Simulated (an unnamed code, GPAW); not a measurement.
# Polarisability and absorbance of two-dimensional SnS2 (model structure), part 2 of 2

Wanted: the polarisability per area and the absorbance of a SnS2 (model structure) sheet. The cell was made here by substitution or stacking, whether or not such a phase is known. The cell is first relaxed with the unnamed code.

GPAW 26.7.0; DFT, revPBE, plane-wave PAW (GPAW data sets), scalar-relativistic, RPA, optical limit.

So far: The starting structure; Relaxation.

### 3. Ground state

The self-consistent density comes first; it also tells whether there is a gap, which decides the occupations and the need for a Drude term.

This step: DFT, revPBE, plane-wave PAW (GPAW data sets), scalar-relativistic, ground state (GPAW 26.7.0).

The cell differs from the one that the last finished run ended in (c 29.124 → 18.805 Å).

File gs.py:

```python
from ase import Atoms
from ase.dft.bandgap import bandgap
from gpaw import GPAW, PW, FermiDirac

atoms = Atoms(['Sn', 'S', 'S'],
              cell=[[3.729499088377, -0.000082162290, 0.000000000000],
                    [1.864820698819, 3.229799872780, 0.000000000000],
                    [0.000000000000, 0.000000000000, 18.805061010000]],
              scaled_positions=[[0.999608673900, 0.999608673900, 0.500000000000],
                                [0.332942007233, 0.332942007233, 0.578664318700],
                                [0.666275340567, 0.666275340567, 0.421335681300]],
              pbc=[True, True, False])
atoms.calc = GPAW(mode=PW(500), xc='revPBE', kpts={'size': (7, 7, 1), 'gamma': True},
                  occupations=FermiDirac(0.05), maxiter=150, txt='gs.txt')
print('energy (eV)', atoms.get_potential_energy())
print('Fermi level (eV)', atoms.calc.get_fermi_level())
print('valence electrons', atoms.calc.get_number_of_electrons())
print('gap (eV)', bandgap(atoms.calc, output=None)[0])
print('direct gap (eV)', bandgap(atoms.calc, direct=True, output=None)[0])
atoms.calc.write('gs.gpw')
```

Launch:

```bash
OMP_NUM_THREADS=1 python gs.py
```

Numbers of over 12 decimals in the logs are rounded to 6 here.

Log:

```text
__  _  _
 | _ |_)|_||  |
 |__||  | ||/\| - 26.7.0

Versions:
  Python: 3.12.14
  ASE:    3.29.0
  Numpy:  2.5.5
  Scipy:  1.18.1
  Libxc:  7.0.0

Input parameters:
  mode=PW(ecut=500.0),
  kpts=MonkhorstPack(size=(7, 7, 1), gamma=True),
  maxiter=150,
  occupations=Occupations(name='fermi-dirac', width=0.05, fixmagmom=False),
  xc=XC(name='revPBE')

Diagonalizing LCAO Hamiltonian
Converting LCAO to pw mode

       S
                  Sn

             S

Atoms  # Å, Bohr magnetons
|   | symbol |        x |        y |         z |    initial magnetic moments |
| 0 |     Sn | 5.592131 | 3.228454 |  9.402531 | ( 0.0000,  0.0000,  0.0000) |
| 1 |      S | 1.862584 | 1.075309 | 10.881818 | ( 0.0000,  0.0000,  0.0000) |
| 2 |      S | 3.727357 | 2.151881 |  7.923243 | ( 0.0000,  0.0000,  0.0000) |

Unit cell  # Å
| periodic |        x |         y |         z |   lengths |    angles |
|      yes | 3.729499 | -0.000082 |  0.000000 |  3.729499 | 90.000000 |
|      yes | 1.864821 |  3.229800 |  0.000000 |  3.729499 | 90.000000 |
|       no | 0.000000 |  0.000000 | 18.805061 | 18.805061 | 60.000000 |

Number of symmetries: 2
Symmetry operations  # r_c * U_cc + t_c -> r_c
|   | kind |            matrix            |
| 0 |  E   |  1, 0, 0,  0, 1, 0,  0, 0, 1 |
| 1 |  σ   |  0, 1, 0,  1, 0, 0,  0, 0, 1 |

BZ-sampling:
  Number of BZ points: 49
  Number of IBZ points: 16

  Monkhorst-Pack size: [7, 7, 1]
  Monkhorst-Pack shift: [0, 0, 0]

K-points  # in reciprocal-cell coordinates
|     |                                coordinates |     weight |
|   0 | (  0.00000000,   0.00000000,   0.00000000) | 0.02040816 |
|   1 | (  0.14285714,  -0.14285714,   0.00000000) | 0.04081633 |
|   2 | (  0.14285714,   0.00000000,   0.00000000) | 0.08163265 |
|   3 | (  0.14285714,   0.14285714,   0.00000000) | 0.04081633 |
|   4 | (  0.28571429,  -0.28571429,   0.00000000) | 0.04081633 |
|   5 | (  0.28571429,  -0.14285714,   0.00000000) | 0.08163265 |
|   6 | (  0.28571429,   0.00000000,   0.00000000) | 0.08163265 |
|   7 | (  0.28571429,   0.14285714,   0.00000000) | 0.08163265 |
|   8 | (  0.28571429,   0.28571429,   0.00000000) | 0.04081633 |
|   9 | (  0.42857143,  -0.42857143,   0.00000000) | 0.04081633 |
| ... |                                            |            |
|  15 | (  0.42857143,   0.42857143,   0.00000000) | 0.04081633 |

Plane wave coefficients: 5781
Cutoff: 500.0 eV

Spin-components: 1 (collinear spins)
Bands:           17
Projectors:      16
Spin-degeneracy: 2
Datatype:        complex128

Parallelization:
  kpt:    1
  domain: 1
  band:   1

Density:
  Valence electrons: 26.0
  Components: 1
  Grid points: [20 20 98]
  Charge: 0.0  # |e|

Potential:
  Grid points: [20 20 98]

species:
  Sn:
    name:    Tin
    id:
    Z:       50.0
    valence: 14
    core:    36
    charge:  0.0  # [|e|]
    compensation charges:
      type: gauss
      rc: 0.38  # [Å]
      lmax: 2
    cutoffs:
      filter: 2.23  # [Å]
      core: 2.35  # [Å]
    projectors
    | kind |    occ | energy [eV] | rcut [Å] |
    |   5s |  2.000 |     -10.469 |    1.201 |
    |   5p |  2.000 |      -3.642 |    1.270 |
    |   4d | 10.000 |     -25.826 |    1.185 |
    |    s |        |      16.742 |    1.201 |
    |    p |        |      23.569 |    1.270 |
    |    d |        |       1.385 |    1.185 |

    Using partial waves for Sn as LCAO basis

  S:
    name:    Sulfur
    id:
    Z:       16.0
    valence: 6
    core:    10
    charge:  0.0  # [|e|]
    compensation charges:
      type: gauss
      rc: 0.24  # [Å]
      lmax: 2
    cutoffs:
      filter: 1.77  # [Å]
      core: 1.66  # [Å]
    projectors
    | kind |    occ | energy [eV] | rcut [Å] |
    |   3s |  2.000 |     -17.230 |    0.974 |
    |   3p |  4.000 |      -6.978 |    0.979 |
    |    s |        |       9.981 |    0.974 |
    |    p |        |      20.234 |    0.979 |
    |    d |        |       0.000 |    0.900 |

    Using partial waves for S as LCAO basis

Reference energy: -189737.868092  # eV

eigensolver:
  PPCG
  Converge bands: occupied
  niter=2

density mixing:
  MSR1-Mixer
  Pratt-step length: 0.05
  Maximum mixing coefficient: 0.75
  Old densities: 10
  SVD Regularization: 0.005
  Good broyden scale: 1.0
  Trust region scale: 1.0
  Backstep threshold: 4.0
  History deletion threshold: 6.0
  Fourier metric: weight=20.0, sigma=0.015

occupation numbers:
  Fermi-Dirac:
    width: 0.0500  # eV

poisson solver:
  ecut: 4000.0  # eV

xc functional:
  name: revPBE with 2 nearest neighbor stencil

convergence criteria:
- Maximum [total energy] change in last 3 cyles: 0.0005 eV / valence electron
- Maximum integral of absolute [dens]ity change: 0.0001 electrons / valence electron
- Maximum integral of absolute [eigenst]ate change: 4e-08 eV^2 / valence electron
maximum number of iterations: 150

SCF iterations
|iter     |      energy | eigst |  dens |
|iter:   1||  -13.068738 | +0.18 |       |
|iter:   2||  -12.975956 | -1.43 | -1.13 |
|iter:   3||  -12.640757 | -1.51 | -1.18 |
|iter:   4||  -12.616132 | -2.13 | -1.58 |
|iter:   5||  -12.617428 | -3.43 | -1.94 |
|iter:   6||  -12.617404c| -3.70 | -2.39 |
|iter:   7||  -12.617427c| -4.98 | -3.24 |
|iter:   8||  -12.617432c| -5.85 | -3.83 |
|iter:   9||  -12.617432c| -6.58 | -4.39c|
|iter:  10||  -12.617433c| -7.54c| -5.01c|

Converged in 10 steps
Energy contributions relative to reference atoms: (reference = -189737.868092)

Energy contributions:
  Kinetic:          17.235016
  Coulomb:         -16.557597
  Zero:              0.083962
  External:          0.000000
  Xc:              -13.378813
  Entropy:          -0.000000
  Spinorbit:         0.000000
  ----------------------------
  Free energy:     -12.617433
  Extrapolated:    -12.617433

dipole moment: (18.506219, 10.684027, 0.000050)  # |e|*Ang

Fermi level: -2.536
Eigenvalues  # (at kpt = [0.000, 0.000, 0.000])
| band index |      eig [eV] | occ [0-2] |
|          0 |       -24.148 |     2.000 |
|        ... |               |           |
|          5 |       -16.496 |     2.000 |
|          6 |       -14.858 |     2.000 |
|          7 |        -8.107 |     2.000 |
|          8 |        -4.055 |     2.000 |
|          9 |        -3.865 |     2.000 |
|         10 |        -3.865 |     2.000 |
|         11 |        -3.509 |     2.000 |
|         12 |        -3.509 |     2.000 |
|         13 |        -1.107 |     0.000 |
|         14 |         0.423 |     0.000 |
|         15 |         1.992 |     0.000 |
|         16 |         1.992 |     0.000 |

Gap: 1.718 eV
Transition (v -> c):
  (s=0, k=2, n=12, [0.14, 0.00, 0.00]) -> (s=0, k=12, n=13, [0.43, 0.00, 0.00])
Direct/indirect transitions are different
Direct gap: 1.916 eV
Transition at: (s=0, k=12, n=12, [0.43, 0.00, 0.00])
vacuum-level: 3.392  # V

--- standard output ---
energy (eV) -12.617433
Fermi level (eV) -2.535587
valence electrons 26.0
gap (eV) 1.717576
direct gap (eV) 1.916027
```

Read-outs, printed or worked out from the files:

| Item | Value |
| --- | --- |
| energy | -12.62 eV |
| Fermi energy | -2.536 eV |
| gap on the k-mesh | 1.718 eV |
| direct gap on the mesh | 1.916 eV |
| electrons | 26 |

There is a gap, 1.72 eV on this mesh (points off the mesh can give less), so no carriers' term is needed.

### 4. Bands for the response

At the fixed density, many empty bands are solved on the mesh of the response, since the spectrum sums over them.

This step: DFT, revPBE, plane-wave PAW (GPAW data sets), scalar-relativistic, bands at fixed density (GPAW 26.7.0).

File nscf.py:

```python
from ase.dft.bandgap import bandgap
from gpaw import GPAW, FermiDirac

calc = GPAW('gs.gpw').fixed_density(kpts={'size': (24, 24, 1), 'gamma': True}, nbands=57, convergence={'bands': 51},
                                    occupations=FermiDirac(0.001), txt='nscf.txt')
print('gap (eV)', bandgap(calc, output=None)[0])
print('direct gap (eV)', bandgap(calc, direct=True, output=None)[0])
print('top band over the Fermi level (eV)', min(calc.get_eigenvalues(kpt=k)[50] for k in range(len(calc.get_ibz_k_points()))) - calc.get_fermi_level())
calc.write('full.gpw', mode='all')
```

Launch:

```bash
OMP_NUM_THREADS=1 python nscf.py
```

Log:

```text
Diagonalizing LCAO Hamiltonian
Converting LCAO to pw mode
convergence criteria:
- Maximum integral of absolute [eigenst]ate change: 4e-08 eV^2 / valence electron
maximum number of iterations: 150

SCF iterations
|iter     |      energy | eigst |  dens |
|iter:   1||             | +3.59 |       |
|iter:   2||             | +2.18 |       |
|iter:   3||             | +1.28 |       |
|iter:   4||             | +0.20 |       |
|iter:   5||             | -0.77 |       |
|iter:   6||             | -1.62 |       |
|iter:   7||             | -2.41 |       |
|iter:   8||             | -3.16 |       |
|iter:   9||             | -3.87 |       |
|iter:  10||             | -4.56 |       |
|iter:  11||             | -5.24 |       |
|iter:  12||             | -5.90 |       |
|iter:  13||             | -6.53 |       |
|iter:  14||             | -7.03 |       |
|iter:  15||             | -7.43c|       |
SCF steps: 15
  __  _  _
 | _ |_)|_||  |
 |__||  | ||/\| - 26.7.0

Versions:
  Python: 3.12.14
  ASE:    3.29.0
  Numpy:  2.5.5
  Scipy:  1.18.1
  Libxc:  7.0.0

Input parameters:
  mode=PW(ecut=500.0),
  convergence={'bands': 51},
  gpts=array([20, 20, 98]),
  kpts=MonkhorstPack(size=(24, 24, 1), gamma=True),
  maxiter=150,
  nbands=57,
  occupations=Occupations(name='fermi-dirac', width=0.001, fixmagmom=False),
  parallel={},
  xc=XC(name='revPBE')

--- standard output ---
gap (eV) 1.627622
direct gap (eV) 1.842788
top band over the Fermi level (eV) 18.616589
```

Read-outs, printed or worked out from the files:

```
gap on the k-mesh      : 1.628 eV
direct gap on the mesh : 1.843 eV
```

### 5. Dielectric function, RPA

Local fields let the induced charge screen the field inside the cell, which as a rule lowers ε, most along directions where the density is uneven.

This step: DFT, revPBE, plane-wave PAW (GPAW data sets), scalar-relativistic, RPA, optical limit (GPAW 26.7.0).

File df.py:

```python
from gpaw.response.df import DielectricFunction

df = DielectricFunction('full.gpw', frequencies={'type': 'nonlinear', 'domega0': 0.03, 'omega2': 8},
                        ecut=50,
                        eta=0.1,
                        nbands=51,
                        truncation='2D',
                        txt='df.txt')
for direction in ['x', 'y', 'z']:
    df.get_polarizability(xc='RPA', direction=direction, filename=f'df_{direction}.csv')
```

Launch:

```bash
OMP_NUM_THREADS=1 python df.py
```

Log:

```text
Using integrator: PointIntegrator
NonLinearFrequencyDescriptor(from 0.000 to 42.001 eV, 442 points)
Nonperiodic BCs:  [False False  True]
Using integrator: PointIntegrator
NonLinearFrequencyDescriptor(from 0.000 to 42.001 eV, 442 points)
Nonperiodic BCs:  [False False  True]

Calculating chi0 body with:
    Ground state adapter containing:
    Number of spins: 1
    Number of kpoints: 576
    Number of irreducible kpoints: 157
    Number of completely occupied states: 13
    Number of partially occupied states: 13

    Linear response parametrization:
    q_c: [0.0, 0.0, 0.0]
    Number of frequency points: 442
    Planewave cutoff: 50.0
    Number of bands: 51
    Number of planewaves: 177
    Broadening (eta): 0.1

Integrating chi0 body.

Symmetries of q_c:
    Direct symmetries (Uq -> q): 2
    Indirect symmetries (TUq -> q): 2
In total 4 allowed symmetries.

157 groups of equivalent kpoints. 72.743056% reduction.

Integral kind: spectral function

Calculating chi0 optical extensions with:
    Ground state adapter containing:
    Number of spins: 1
    Number of kpoints: 576
    Number of irreducible kpoints: 157
    Number of completely occupied states: 13
    Number of partially occupied states: 13

    Linear response parametrization:
    Number of frequency points: 442
    Planewave cutoff: 50.0
    Number of bands: 51
    Number of planewaves: 177
    Broadening (eta): 0.1
Integrating chi0 head and wings.

Symmetries of q_c:
    Direct symmetries (Uq -> q): 2
    Indirect symmetries (TUq -> q): 2
In total 4 allowed symmetries.

157 groups of equivalent kpoints. 72.743056% reduction.

Integral kind: spectral function wings
```

This step gave:

- static polarisability along x: 3.077 Å
- strongest absorbance peak: 5.190 eV
- peak absorbance: 18.99 %

Some rows of df_x.csv (energy; Re and Im without local fields; Re and Im with them):

```text
0.000000, 3.581649, -0.000000, 3.076764, -0.000000
0.460735, 3.620625, 0.017266, 3.109720, 0.014607
0.943989, 3.754944, 0.039835, 3.223524, 0.033816
1.451455, 4.045401, 0.080754, 3.471264, 0.069347
1.984998, 4.681044, 0.324908, 4.018925, 0.296860
2.546682, 5.435698, 1.041930, 4.604512, 0.941959
3.138794, 5.388900, 2.507528, 4.388342, 2.183054
3.763875, 7.359148, 5.770661, 6.055071, 3.958504
4.424758, 2.091910, 4.628311, 1.871633, 4.064220
5.124608, 2.082417, 8.381503, 2.193394, 6.833267
5.866977, -1.400424, 4.156512, -0.929935, 3.512396
6.655862, -1.755856, 4.386314, -0.686548, 3.661511
7.495775, -2.037537, 1.758246, -2.030229, 1.993509
8.391833, -0.593891, 1.507328, -0.885910, 1.048088
9.349861, -1.551000, 1.874620, -0.972538, 1.520645
10.376517, -1.413988, 0.952467, -1.155674, 0.934473
11.479449, -1.095531, 0.753652, -0.868056, 0.681596
12.667487, -0.972520, 0.567268, -0.753397, 0.515891
13.950874, -0.861609, 0.387498, -0.554682, 0.404691
```

The absorbance of the free sheet, E ∥ x or y has structure finer than the step of the table below, so its rows give means over 0.5 eV, whole bins alone (the curve runs from 0 to 15.0 eV). Peaks (eV: height): 3.98: 14.2, 5.17: 18.9, 7.04: 14.9, 8.96: 8.77.

Values under the direct gap are tails of Lorentzian lines. Absorbance of the free sheet, E ∥ x or y against photon energy; means over each step:

photon energy (eV), absorbance of the free sheet, E ∥ x or y (%) and a bar:
```
      0.5        0.0 
      1.0        0.0 
      1.5        0.1 
      2.0        0.4 #
      2.5        1.5 ###
      3.0        3.8 ########
      3.5        5.1 ##########
      4.0       12.0 ########################
      4.5       10.7 #####################
      5.0       14.9 ##############################
      5.5       15.0 ##############################
      6.0       11.9 ########################
      6.5       12.2 ########################
      7.0       13.5 ###########################
      7.5        8.8 ##################
      8.0        5.8 ############
      8.5        5.6 ###########
      9.0        8.2 #################
      9.5        7.9 ################
     10.0        7.7 ###############
     10.5        5.8 ############
     11.0        4.8 ##########
     11.5        4.6 #########
     12.0        4.2 ########
     12.5        4.0 ########
     13.0        3.8 ########
     13.5        3.4 #######
     14.0        3.6 #######
     14.5        3.5 #######
```

The Im polarisability per area has structure finer than the step of the table below, so its rows give means over 0.5 eV, whole bins alone (the curve runs from 0 to 15.0 eV). Peaks (eV: height): E ∥ x or y 3.98: 6.59, 5.17: 7.19, 7.04: 3.94; E ∥ z 9.62: 0.200, 14.40: 0.355.

Values under the direct gap are tails of Lorentzian lines. The Im polarisability per area by photon energy; means over each step:

| photon energy (eV) | E ∥ x or y (Å) | E ∥ z (Å) |
| --- | --- | --- |
| 0.5 | 0.0161 | 1.7e-4 |
| 1.0 | 0.0372 | 3.5e-4 |
| 1.5 | 0.0792 | 5.5e-4 |
| 2.0 | 0.330 | 8.2e-4 |
| 2.5 | 0.928 | 0.00139 |
| 3.0 | 2.05 | 0.00534 |
| 3.5 | 2.40 | 0.0112 |
| 4.0 | 5.42 | 0.00948 |
| 4.5 | 4.20 | 0.00852 |
| 5.0 | 5.55 | 0.00788 |
| 5.5 | 5.08 | 0.0239 |
| 6.0 | 3.54 | 0.0325 |
| 6.5 | 3.37 | 0.0284 |
| 7.0 | 3.53 | 0.0397 |
| 7.5 | 2.03 | 0.0561 |
| 8.0 | 1.21 | 0.0846 |
| 8.5 | 1.10 | 0.114 |
| 9.0 | 1.57 | 0.132 |
| 9.5 | 1.42 | 0.173 |
| 10.0 | 1.31 | 0.128 |
| 10.5 | 0.916 | 0.111 |
| 11.0 | 0.714 | 0.119 |
| 11.5 | 0.662 | 0.135 |
| 12.0 | 0.580 | 0.124 |
| 12.5 | 0.531 | 0.153 |
| 13.0 | 0.476 | 0.189 |
| 13.5 | 0.410 | 0.215 |
| 14.0 | 0.416 | 0.298 |
| 14.5 | 0.397 | 0.351 |

The Re polarisability per area by photon energy:

| photon energy (eV) | E ∥ x or y (Å) | E ∥ z (Å) |
| --- | --- | --- |
| 0.0 | 3.08 | 0.361 |
| 0.5 | 3.12 | 0.362 |
| 1.0 | 3.24 | 0.363 |
| 1.5 | 3.51 | 0.365 |
| 2.0 | 4.03 | 0.369 |
| 2.5 | 4.53 | 0.374 |
| 3.0 | 4.48 | 0.382 |
| 3.5 | 4.84 | 0.379 |
| 4.0 | 3.16 | 0.386 |
| 4.5 | 2.02 | 0.392 |
| 5.0 | 2.95 | 0.408 |
| 5.5 | -0.574 | 0.422 |
| 6.0 | -0.636 | 0.419 |
| 6.5 | -0.256 | 0.434 |
| 7.0 | -1.29 | 0.455 |
| 7.5 | -2.03 | 0.467 |
| 8.0 | -1.62 | 0.485 |
| 8.5 | -0.744 | 0.487 |
| 9.0 | -0.752 | 0.476 |
| 9.5 | -1.02 | 0.476 |
| 10.0 | -1.08 | 0.411 |
| 10.5 | -1.10 | 0.447 |
| 11.0 | -0.979 | 0.481 |
| 11.5 | -0.870 | 0.487 |
| 12.0 | -0.807 | 0.521 |
| 12.5 | -0.725 | 0.575 |
| 13.0 | -0.659 | 0.576 |
| 13.5 | -0.621 | 0.613 |
| 14.0 | -0.552 | 0.665 |
| 14.5 | -0.575 | 0.621 |

### 6. What came out

| Property | Result |
| --- | --- |
| static polarisability along x | 3.08 Å |
| strongest absorbance peak | 5.19 eV |
| peak absorbance | 19.0 % |

**Reading.** At this level (revPBE, RPA) the SnS2 sheet has a static in-plane polarisability of 3.08 Å and absorbs 0.8 % of green light at normal incidence. In the base run the highest peak of the absorbance is 19.0 % of normally incident light, at 5.19 eV (E ∥ x, up to 15 eV). On the mesh the gap is 1.63 eV and the least direct gap 1.84 eV, so on this mesh the band edges lie at different points. Excitons and phonon-assisted transitions are missing; revPBE gaps are as a rule too small, which pulls the onset down and the polarisability up. Spin-orbit coupling is left out although heavy atoms are present. The sum runs over mesh points, so small or evenly spaced maxima can still be ripples of the mesh. GPAW gives the polarisability directly, with the Coulomb interaction cut off across the sheet.

[Machine, clock and banner lines and Python warnings are left out of the logs.]

[Logs are printed without paths, hosts, clocks, repeated set-up lines and the standing remarks that a program may print on its own settings, such as how far it seeks lower states.]

[Hosts, paths, dates, database ids (printed as entryN), source tags and the programs' standing remarks are cut or masked in the printed files.]
